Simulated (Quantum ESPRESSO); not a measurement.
# Band extrema and thermoelectric coefficients of KF (Carobbiite), part 3 of 5

Wanted: the gap, valleys, effective masses and constant-relaxation-time transport of KF (Carobbiite).

Quantum ESPRESSO 7.5; DFT PBE, scalar-relativistic, plane waves, PseudoDojo stringent norm-conserving pseudopotentials.

So far, gap on the ground-state mesh (eV): step 2 (a first look on a coarse mesh) 6.20; step 3 (relaxing cell and atoms, occupations fixed, SCF threshold …) 5.99. The relaxed cell has a = 5.415 Å (conventional setting).

### Step 4. Ground state

The self-consistent density of the unstrained cell, on which its band runs build.

File scf.in:

```
&control
   calculation = 'scf'
   prefix = 'x'
   outdir = './tmp'
   pseudo_dir = './pseudo'
   tprnfor = .true.
   tstress = .true.
/
&system
   ibrav = 0
   nat = 2
   ntyp = 2
   ecutwfc = 84.0
   occupations = 'fixed'
   nbnd = 10
/
&electrons
   conv_thr = 1.0d-12
   mixing_beta = 0.7
   electron_maxstep = 100
/
ATOMIC_SPECIES
 K      39.0983  K.upf
 F      18.9984  F.upf
CELL_PARAMETERS angstrom
     0.000000000    2.707274737    2.707274737
     2.707274737    0.000000000    2.707274737
     2.707274737    2.707274737    0.000000000
ATOMIC_POSITIONS crystal
 K      0.000000000   0.000000000   0.000000000
 F      0.500000000   0.500000000   0.500000000
K_POINTS automatic
 6 6 6 0 0 0
```

On the command line:

```bash
OMP_NUM_THREADS=1 mpirun -n 4 pw.x -nk 4 -in scf.in > scf.out
```

Log:

```text
[banner, memory and clock lines left out]
Program PWSCF v.7.5

     Message from routine setup:
     using ibrav=0 with symmetry is DISCOURAGED, use correct ibrav instead

     G-vector sticks info

     bravais-lattice index     =            0
     lattice parameter (alat)  =       7.2351  a.u.
     unit-cell volume          =     267.8080 (a.u.)^3
     number of atoms/cell      =            2
     number of atomic types    =            2
     number of electrons       =        16.00
     number of Kohn-Sham states=           10
     kinetic-energy cutoff     =      84.0000  Ry
     charge density cutoff     =     336.0000  Ry
     scf convergence threshold =      1.0E-12
     mixing beta               =       0.7000
     number of iterations used =            8  plain     mixing
     Exchange-correlation= PBE
                           (   1   4   3   4   0   0   0)

     celldm(1)=   7.235128  celldm(2)=   0.000000  celldm(3)=   0.000000
     celldm(4)=   0.000000  celldm(5)=   0.000000  celldm(6)=   0.000000

     crystal axes: (cart. coord. in units of alat)
               a(1) = (   0.000000   0.707107   0.707107 )
               a(2) = (   0.707107   0.000000   0.707107 )
               a(3) = (   0.707107   0.707107   0.000000 )

     reciprocal axes: (cart. coord. in units 2 pi/alat)
               b(1) = ( -0.707107  0.707107  0.707107 )
               b(2) = (  0.707107 -0.707107  0.707107 )
               b(3) = (  0.707107  0.707107 -0.707107 )

     PseudoPot. # 1 for K  read from file:
     ./pseudo/K.upf
     Pseudo is Norm-conserving + core correction, Zval =  9.0
     Using radial grid of 2222 points,  6 beta functions with:
                l(1) =   0
                l(2) =   0
                l(3) =   1
                l(4) =   1
                l(5) =   2
                l(6) =   2

     PseudoPot. # 2 for F  read from file:
     ./pseudo/F.upf
     Pseudo is Norm-conserving + core correction, Zval =  7.0
     Using radial grid of  832 points,  5 beta functions with:
                l(1) =   0
                l(2) =   0
                l(3) =   1
                l(4) =   1
                l(5) =   2

     atomic species   valence    mass     pseudopotential
     K                 9.00    39.09830     K ( 1.00)
     F                 7.00    18.99840     F ( 1.00)

     48 Sym. Ops., with inversion, found

   Cartesian axes

     site n.     atom                  positions (alat units)
         1        K      tau(   1) = (   0.0000000   0.0000000   0.0000000  )
         2        F      tau(   2) = (   0.7071068   0.7071068   0.7071068  )

     number of k points=    16
                       cart. coord. in units 2pi/alat
        k(    1) = (   0.0000000   0.0000000   0.0000000), wk =   0.0092593
        k(    2) = (   0.1178511   0.1178511  -0.1178511), wk =   0.0740741
        k(    3) = (   0.2357023   0.2357023  -0.2357023), wk =   0.0740741
        k(    4) = (  -0.3535534  -0.3535534   0.3535534), wk =   0.0370370
        k(    5) = (   0.2357023   0.0000000  -0.0000000), wk =   0.0555556
        k(    6) = (   0.3535534   0.1178511  -0.1178511), wk =   0.2222222
        k(    7) = (  -0.2357023  -0.4714045   0.4714045), wk =   0.2222222
        k(    8) = (  -0.1178511  -0.3535534   0.3535534), wk =   0.2222222
        k(    9) = (   0.0000000  -0.2357023   0.2357023), wk =   0.1111111
        k(   10) = (   0.4714045   0.0000000  -0.0000000), wk =   0.0555556
        k(   11) = (  -0.1178511  -0.5892557   0.5892557), wk =   0.2222222
        k(   12) = (  -0.0000000  -0.4714045   0.4714045), wk =   0.1111111
        k(   13) = (  -0.7071068   0.0000000   0.0000000), wk =   0.0277778
        k(   14) = (  -0.2357023  -0.4714045   0.7071068), wk =   0.2222222
        k(   15) = (  -0.1178511  -0.3535534   0.5892557), wk =   0.2222222
        k(   16) = (  -0.7071068   0.2357023   0.0000000), wk =   0.1111111

     Dense  grid:    27941 G-vectors     FFT dimensions: (  45,  45,  45)

     Initial potential from superposition of free atoms

     starting charge      15.9808, renormalised to      16.0000
     Starting wfcs are    9 randomized atomic wfcs +    1 random wfcs

     per-process dynamical memory:    23.1 Mb

     Self-consistent Calculation

     iteration #  1     ecut=    84.00 Ry     beta= 0.70
     Davidson diagonalization with overlap
     ethr =  1.00E-02,  avg # of iterations =  5.9

     total energy              =    -109.51990084 Ry
     estimated scf accuracy    <       0.28115132 Ry

     iteration #  2     ecut=    84.00 Ry     beta= 0.70
     Davidson diagonalization with overlap
     ethr =  1.76E-03,  avg # of iterations =  2.9

     total energy              =    -109.57312388 Ry
     estimated scf accuracy    <       0.34821143 Ry

     iteration #  3     ecut=    84.00 Ry     beta= 0.70
     Davidson diagonalization with overlap
     ethr =  1.76E-03,  avg # of iterations =  2.0

     total energy              =    -109.64866437 Ry
     estimated scf accuracy    <       0.00248670 Ry

     iteration #  4     ecut=    84.00 Ry     beta= 0.70
     Davidson diagonalization with overlap
     ethr =  1.55E-05,  avg # of iterations =  5.6

     total energy              =    -109.64944359 Ry
     estimated scf accuracy    <       0.00022162 Ry

     iteration #  5     ecut=    84.00 Ry     beta= 0.70
     Davidson diagonalization with overlap
     ethr =  1.39E-06,  avg # of iterations =  4.2

     total energy              =    -109.64946306 Ry
     estimated scf accuracy    <       0.00001658 Ry

     iteration #  6     ecut=    84.00 Ry     beta= 0.70
     Davidson diagonalization with overlap
     ethr =  1.04E-07,  avg # of iterations =  2.9

     total energy              =    -109.64947000 Ry
     estimated scf accuracy    <       0.00000288 Ry

     iteration #  7     ecut=    84.00 Ry     beta= 0.70
     Davidson diagonalization with overlap
     ethr =  1.80E-08,  avg # of iterations =  2.0

     total energy              =    -109.64947050 Ry
     estimated scf accuracy    <       0.00000008 Ry

     iteration #  8     ecut=    84.00 Ry     beta= 0.70
     Davidson diagonalization with overlap
     ethr =  4.91E-10,  avg # of iterations =  2.9

     total energy              =    -109.64947052 Ry
     estimated scf accuracy    <       0.00000001 Ry

     iteration #  9     ecut=    84.00 Ry     beta= 0.70
     Davidson diagonalization with overlap
     ethr =  7.89E-11,  avg # of iterations =  2.6

     total energy              =    -109.64947052 Ry
     estimated scf accuracy    <          1.8E-10 Ry

     iteration # 10     ecut=    84.00 Ry     beta= 0.70
     Davidson diagonalization with overlap
     ethr =  1.16E-12,  avg # of iterations =  4.6

     total energy              =    -109.64947052 Ry
     estimated scf accuracy    <          3.2E-11 Ry

     iteration # 11     ecut=    84.00 Ry     beta= 0.70
     Davidson diagonalization with overlap
     ethr =  2.02E-13,  avg # of iterations =  2.0

     End of self-consistent calculation

          k = 0.0000 0.0000 0.0000 (  3479 PWs)   bands (ev):

   -24.9606 -17.3097  -8.2374  -8.2374  -8.2374   1.2685   1.2685   1.2685
     7.2625  11.8475

          k = 0.1179 0.1179-0.1179 (  3509 PWs)   bands (ev):

   -24.9413 -17.3267  -8.3012  -8.2461  -8.2461   1.0512   1.1876   1.1876
     7.9786  11.4698

          k = 0.2357 0.2357-0.2357 (  3488 PWs)   bands (ev):

   -24.9022 -17.3612  -8.4269  -8.2633  -8.2633   0.6857   1.0306   1.0306
     9.5125  11.2031

          k =-0.3536-0.3536 0.3536 (  3498 PWs)   bands (ev):

   -24.8824 -17.3787  -8.4889  -8.2717  -8.2717   0.5259   0.9543   0.9543
    10.1874  11.6013

          k = 0.2357 0.0000-0.0000 (  3495 PWs)   bands (ev):

   -24.9353 -17.3273  -8.2836  -8.2836  -8.2814   0.9377   1.2393   1.2393
     8.1526  11.0152

          k = 0.3536 0.1179-0.1179 (  3494 PWs)   bands (ev):

   -24.9038 -17.3458  -8.4134  -8.3156  -8.3100   0.7751   1.1102   1.1522
     9.3703  10.6360

          k =-0.2357-0.4714 0.4714 (  3497 PWs)   bands (ev):

   -24.8781 -17.3637  -8.5079  -8.3554  -8.3103   0.6855   0.9889   1.0180
    10.3401  11.1639

          k =-0.1179-0.3536 0.3536 (  3486 PWs)   bands (ev):

   -24.8841 -17.3630  -8.4737  -8.3724  -8.2730   0.6605   0.9687   1.0802
    10.1773  11.1289

          k = 0.0000-0.2357 0.2357 (  3475 PWs)   bands (ev):

   -24.9158 -17.3445  -8.3507  -8.3378  -8.2408   0.8148   1.0514   1.1999
     8.9240  11.0662

          k = 0.4714 0.0000-0.0000 (  3463 PWs)   bands (ev):

   -24.8874 -17.3322  -8.5301  -8.3764  -8.3764   0.8549   1.2085   1.2085
     9.8933   9.9924

          k =-0.1179-0.5893 0.5893 (  3473 PWs)   bands (ev):

   -24.8692 -17.3337  -8.6369  -8.4206  -8.3858   0.9652   1.0928   1.1435
     9.9014  11.1650

          k =-0.0000-0.4714 0.4714 (  3498 PWs)   bands (ev):

   -24.8676 -17.3490  -8.5839  -8.4463  -8.3347   0.8217   1.0254   1.0827
    10.4436  11.4303

          k =-0.7071 0.0000 0.0000 (  3490 PWs)   bands (ev):

   -24.8648 -17.3187  -8.7268  -8.4228  -8.4228   1.0428   1.2054   1.2054
     9.4626  11.3758

          k =-0.2357-0.4714 0.7071 (  3470 PWs)   bands (ev):

   -24.8797 -17.3480  -8.4999  -8.4460  -8.3108   0.7970   1.0192   1.1530
    10.4340  10.4716

          k =-0.1179-0.3536 0.5893 (  3478 PWs)   bands (ev):

   -24.8676 -17.3490  -8.5486  -8.5028  -8.3135   0.8212   1.0470   1.0615
    10.7009  11.0225

          k =-0.7071 0.2357 0.0000 (  3450 PWs)   bands (ev):

   -24.8632 -17.3339  -8.6520  -8.5000  -8.3453   0.9717   1.0643   1.1434
    10.1520  11.6989

     highest occupied, lowest unoccupied level (ev):     1.2685    7.2625

!    total energy              =    -109.64947052 Ry
     estimated scf accuracy    <          5.4E-13 Ry

     The total energy is the sum of the following terms:
     one-electron contribution =     -42.87531709 Ry
     hartree contribution      =      28.89481448 Ry
     xc contribution           =     -23.99800472 Ry
     ewald contribution        =     -71.67096320 Ry

     convergence has been achieved in  11 iterations

     Forces acting on atoms (cartesian axes, Ry/au):

     atom    1 type  1   force =    -0.00000000    0.00000000    0.00000000
     atom    2 type  2   force =    -0.00000000   -0.00000000    0.00000000

     Total force =     0.000000     Total SCF correction =     0.000000

     Computing stress (Cartesian axis) and pressure

          total   stress  (Ry/bohr**3)                   (kbar)     P=        0.18
   0.00000120   0.00000000   0.00000000            0.18        0.00        0.00
   0.00000000   0.00000120   0.00000000            0.00        0.18        0.00
   0.00000000   0.00000000   0.00000120            0.00        0.00        0.18

     XML data file, charge density, pseudopotentials, collected wavefunctions
```

The job ended after 4.9 s (4 MPI ranks of Arm Neoverse V1, shared host; peak memory 0.08 GiB; 19 s of CPU time).

At this level the gap is 5.99 eV on the k-mesh of the self-consistent run, which can miss the band edges.

### Step 5. Bands over the whole zone

A mesh of 22×22×22 points at fixed density shows where the extrema lie and feeds the interpolation.

File nscf.in:

```
&control
  verbosity = 'high'
   calculation = 'nscf'
   prefix = 'x'
   outdir = './tmp'
   pseudo_dir = './pseudo'
/
&system
  nbnd = 16
   ibrav = 0
   nat = 2
   ntyp = 2
   ecutwfc = 84.0
   occupations = 'fixed'
/
&electrons
  diago_full_acc = .true.
  diago_thr_init = 1.0d-9
   conv_thr = 1.0d-12
   mixing_beta = 0.7
   electron_maxstep = 100
/
ATOMIC_SPECIES
 K      39.0983  K.upf
 F      18.9984  F.upf
CELL_PARAMETERS angstrom
     0.000000000    2.707274737    2.707274737
     2.707274737    0.000000000    2.707274737
     2.707274737    2.707274737    0.000000000
ATOMIC_POSITIONS crystal
 K      0.000000000   0.000000000   0.000000000
 F      0.500000000   0.500000000   0.500000000
K_POINTS automatic
 22 22 22 0 0 0
```

On the command line:

```bash
OMP_NUM_THREADS=1 mpirun -n 4 pw.x -nk 4 -in nscf.in > nscf.out
```

Log:

```text
[banner, memory and clock lines left out]
Program PWSCF v.7.5

     Atomic positions and unit cell read from directory:
     ./tmp/x.save/

     Message from routine setup:
     using ibrav=0 with symmetry is DISCOURAGED, use correct ibrav instead

     G-vector sticks info

     bravais-lattice index     =            0
     lattice parameter (alat)  =       7.2351  a.u.
     unit-cell volume          =     267.8080 (a.u.)^3
     number of atoms/cell      =            2
     number of atomic types    =            2
     number of electrons       =        16.00
     number of Kohn-Sham states=           16
     kinetic-energy cutoff     =      84.0000  Ry
     charge density cutoff     =     336.0000  Ry
     Exchange-correlation= PBE
                           (   1   4   3   4   0   0   0)

     celldm(1)=   7.235128  celldm(2)=   0.000000  celldm(3)=   0.000000
     celldm(4)=   0.000000  celldm(5)=   0.000000  celldm(6)=   0.000000

     crystal axes: (cart. coord. in units of alat)
               a(1) = (   0.000000   0.707107   0.707107 )
               a(2) = (   0.707107   0.000000   0.707107 )
               a(3) = (   0.707107   0.707107   0.000000 )

     reciprocal axes: (cart. coord. in units 2 pi/alat)
               b(1) = ( -0.707107  0.707107  0.707107 )
               b(2) = (  0.707107 -0.707107  0.707107 )
               b(3) = (  0.707107  0.707107 -0.707107 )

     PseudoPot. # 1 for K  read from file:
     ./pseudo/K.upf
     Pseudo is Norm-conserving + core correction, Zval =  9.0
     Using radial grid of 2222 points,  6 beta functions with:
                l(1) =   0
                l(2) =   0
                l(3) =   1
                l(4) =   1
                l(5) =   2
                l(6) =   2

     PseudoPot. # 2 for F  read from file:
     ./pseudo/F.upf
     Pseudo is Norm-conserving + core correction, Zval =  7.0
     Using radial grid of  832 points,  5 beta functions with:
                l(1) =   0
                l(2) =   0
                l(3) =   1
                l(4) =   1
                l(5) =   2

     atomic species   valence    mass     pseudopotential
     K                 9.00    39.09830     K ( 1.00)
     F                 7.00    18.99840     F ( 1.00)

     48 Sym. Ops., with inversion, found

   Cartesian axes

     site n.     atom                  positions (alat units)
         1        K      tau(   1) = (   0.0000000   0.0000000   0.0000000  )
         2        F      tau(   2) = (   0.7071068   0.7071068   0.7071068  )

   Crystallographic axes

     site n.     atom                  positions (cryst. coord.)
         1        K      tau(   1) = (  0.0000000  0.0000000  0.0000000  )
         2        F      tau(   2) = (  0.5000000  0.5000000  0.5000000  )

     number of k points=   328
                       cart. coord. in units 2pi/alat
        k(    1) = (   0.0000000   0.0000000   0.0000000), wk =   0.0001878
        k(    2) = (   0.0321412   0.0321412  -0.0321412), wk =   0.0015026
        k(    3) = (   0.0642824   0.0642824  -0.0642824), wk =   0.0015026
        k(    4) = (   0.0964237   0.0964237  -0.0964237), wk =   0.0015026
        k(    5) = (   0.1285649   0.1285649  -0.1285649), wk =   0.0015026
        k(    6) = (   0.1607061   0.1607061  -0.1607061), wk =   0.0015026
        [...]

                       cryst. coord.
        k(    1) = (   0.0000000   0.0000000   0.0000000), wk =   0.0001878
        k(    2) = (   0.0000000   0.0000000   0.0454545), wk =   0.0015026
        k(    3) = (   0.0000000   0.0000000   0.0909091), wk =   0.0015026
        k(    4) = (   0.0000000   0.0000000   0.1363636), wk =   0.0015026
        k(    5) = (   0.0000000   0.0000000   0.1818182), wk =   0.0015026
        k(    6) = (  -0.0000000  -0.0000000   0.2272727), wk =   0.0015026
        [...]

     Dense  grid:    27941 G-vectors     FFT dimensions: (  45,  45,  45)

     Dynamical RAM for                 wfc:       0.85 MB

     Dynamical RAM for     wfc (w. buffer):       0.85 MB

     Dynamical RAM for           str. fact:       0.85 MB

     Dynamical RAM for           local pot:       0.00 MB

     Dynamical RAM for          nlocal pot:       1.65 MB

     Dynamical RAM for                qrad:       2.94 MB

     Dynamical RAM for          rho,v,vnew:       3.36 MB

     Dynamical RAM for           G-vectors:       1.81 MB

     Dynamical RAM for          h,s,v(r/c):       0.05 MB

     Dynamical RAM for          <psi|beta>:       0.01 MB

     Dynamical RAM for                 psi:       1.70 MB

     Dynamical RAM for                hpsi:       1.70 MB

     Dynamical RAM for      wfcinit/wfcrot:       1.71 MB

     The potential is recalculated from file :
     ./tmp/x.save/charge-density

     Starting wfcs are    9 randomized atomic wfcs +    7 random wfcs

     Band Structure Calculation
     Davidson diagonalization with overlap

     Computing kpt #:     1  of    82 on this pool

     Computing kpt #:     2  of    82 on this pool

     Computing kpt #:     3  of    82 on this pool

     Computing kpt #:     4  of    82 on this pool

     Computing kpt #:     5  of    82 on this pool

     Computing kpt #:     6  of    82 on this pool

     Computing kpt #:     7  of    82 on this pool

     Computing kpt #:     8  of    82 on this pool

     Computing kpt #:     9  of    82 on this pool

     Computing kpt #:    10  of    82 on this pool

     Computing kpt #:    11  of    82 on this pool

     Computing kpt #:    12  of    82 on this pool

     Computing kpt #:    13  of    82 on this pool

     Computing kpt #:    14  of    82 on this pool

     Computing kpt #:    15  of    82 on this pool

     Computing kpt #:    16  of    82 on this pool

[...]
Computing kpt #:    75  of    82 on this pool

     Computing kpt #:    76  of    82 on this pool

     Computing kpt #:    77  of    82 on this pool

     Computing kpt #:    78  of    82 on this pool

     Computing kpt #:    79  of    82 on this pool

     Computing kpt #:    80  of    82 on this pool

     Computing kpt #:    81  of    82 on this pool

     Computing kpt #:    82  of    82 on this pool

     ethr =  1.00E-09,  avg # of iterations = 33.1

     End of band structure calculation

          k = 0.0000 0.0000 0.0000 (  3479 PWs)   bands (ev):

   -24.9606 -17.3097  -8.2374  -8.2374  -8.2374   1.2685   1.2685   1.2685
     7.2625  11.8475  11.8475  11.8475  13.4248  13.4248  17.9082  24.9609

          k = 0.0321 0.0321-0.0321 (  3491 PWs)   bands (ev):

   -24.9590 -17.3111  -8.2426  -8.2381  -8.2381   1.2497   1.2619   1.2619
     7.3199  11.8094  11.8745  11.8745  13.4415  13.4415  18.0083  24.5353

          k = 0.0643 0.0643-0.0643 (  3491 PWs)   bands (ev):

   -24.9545 -17.3151  -8.2577  -8.2402  -8.2402   1.1961   1.2426   1.2426
     7.4876  11.7066  11.9537  11.9537  13.4918  13.4918  18.2884  23.8273

          k = 0.0964 0.0964-0.0964 (  3506 PWs)   bands (ev):

   -24.9473 -17.3214  -8.2815  -8.2434  -8.2434   1.1153   1.2125   1.2125
     7.7542  11.5674  12.0800  12.0800  13.5763  13.5763  18.6898  23.0246

     [... levels at further points cut ...]
          k =-0.7071 0.3214-0.0000 (  3468 PWs)   bands (ev):

   -24.8627 -17.3386  -8.5980  -8.5547  -8.3213   0.9019   1.0865   1.1089
    10.6684  11.1027  12.2318  14.3459  15.1241  15.7775  16.6753  17.0832

     highest occupied, lowest unoccupied level (ev):     1.2685    7.2625

     XML data file, pseudopotentials, collected wavefunctions
```

The job ended after 77 s (4 MPI ranks; peak memory 0.08 GiB; 5.1 min of CPU time).

Numbers from this step:

| Quantity | Value |
| --- | --- |
| gap on the band mesh | 5.994 eV |

[end of part 3 of 5]

[Launcher and loader lines and one remark on files are left out of these logs.]

[Logs are printed without paths, hosts, clocks, repeated set-up lines and the standing remarks that a program may print on its own settings, such as how far it seeks lower states.]

[Hosts, paths, dates, database ids (printed as entryN), source tags and the programs' standing remarks are cut or masked in the printed files.]
